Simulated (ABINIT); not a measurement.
Two runs on MgH2O2 (C2).

```xyz
5
Lattice="2.7577 -1.5851 0.0000 2.7577 1.5851 0.0000 -0.4220 0.0000 4.8721" Properties=species:S:1:pos:R:3 pbc="T T T"
Mg    2.7577   -1.4885    0.0000
H     1.4195    0.3478    2.8866
H     3.6739    0.3478    1.9855
O     1.3930    0.0911    3.8228
O     3.7004    0.0911    1.0492
```

The cell and positions are those that the Materials Project relaxed with its own functionals (PBE, PBE+U or r2SCAN), kept fixed.

The first (ABINIT, G0W0 on LDA, norm-conserving files, 4×4×2 mesh, 63 bands, screening to 130.6 eV, Godby-Needs plasmon pole) moved the gap on the mesh from 3.97 eV to 6.88 eV.

Question: What gap does the second give (ABINIT, evGW0 on LDA, norm-conserving files, 4×4×2 mesh, 63 bands, screening to 130.6 eV, Godby-Needs plasmon pole, carried to self-consistency)?

7.32 eV, that is +0.44 eV from the first. Updating the levels in G widens the gap a little.

The 4×4×2 mesh is coarse for this cell, which bears on the long-range parts of exchange and screening.

Measured cost of this study's runs, whether or not they are used above (ABINIT, LDA, MgH2O2, 5 atoms, cutoff 38 Ha), all on 8 MPI ranks of Arm Neoverse V1, shared host:

| run | k-mesh | bands | screening cutoff | frequencies | runs | wall time |
| --- | --- | --- | --- | --- | --- | --- |
| SCF | 8×8×4 | – | – | – | 1 | 23 s |
| states at fixed density | 4×4×2 | 69 | – | – | 1 | 11 s |
| screening | 4×4×2 | 63 | 4.8 Ha | plasmon pole | 1 | 14 s |
| G0W0 self-energy | 4×4×2 | 63 | 4.8 Ha | plasmon pole | 1 | 2.9 s |
| evGW0 self-energy, one cycle | 4×4×2 | 63 | 4.8 Ha | plasmon pole | 3 | 36 s each |

Each time is that of one step. Some steps read the files of earlier runs, which need not all be listed here.

[Paths, hosts, dates, memory and timing lines, banners, echoed tables and standing remarks are left out of the program output.]

[Logs are printed without paths, hosts, clocks, repeated set-up lines and the standing remarks that a program may print on its own settings, such as how far it seeks lower states.]

[Runs of the session that timed out or met a known fault of the program may be left out.]

[Hosts, paths, dates, database ids (printed as entryN), source tags and the programs' standing remarks are cut or masked in the printed files.]

[G0W0 gaps are taken among the corrected bands and points alone; a level outside them can change the order at an edge.]

[Where the unnamed code stands beside ABINIT at settings called matched, ABINIT's density can come from a denser mesh and the files from another edition; pairs whose starting gaps differed by over 0.03 eV were left out, so agreement reads better than it is.]
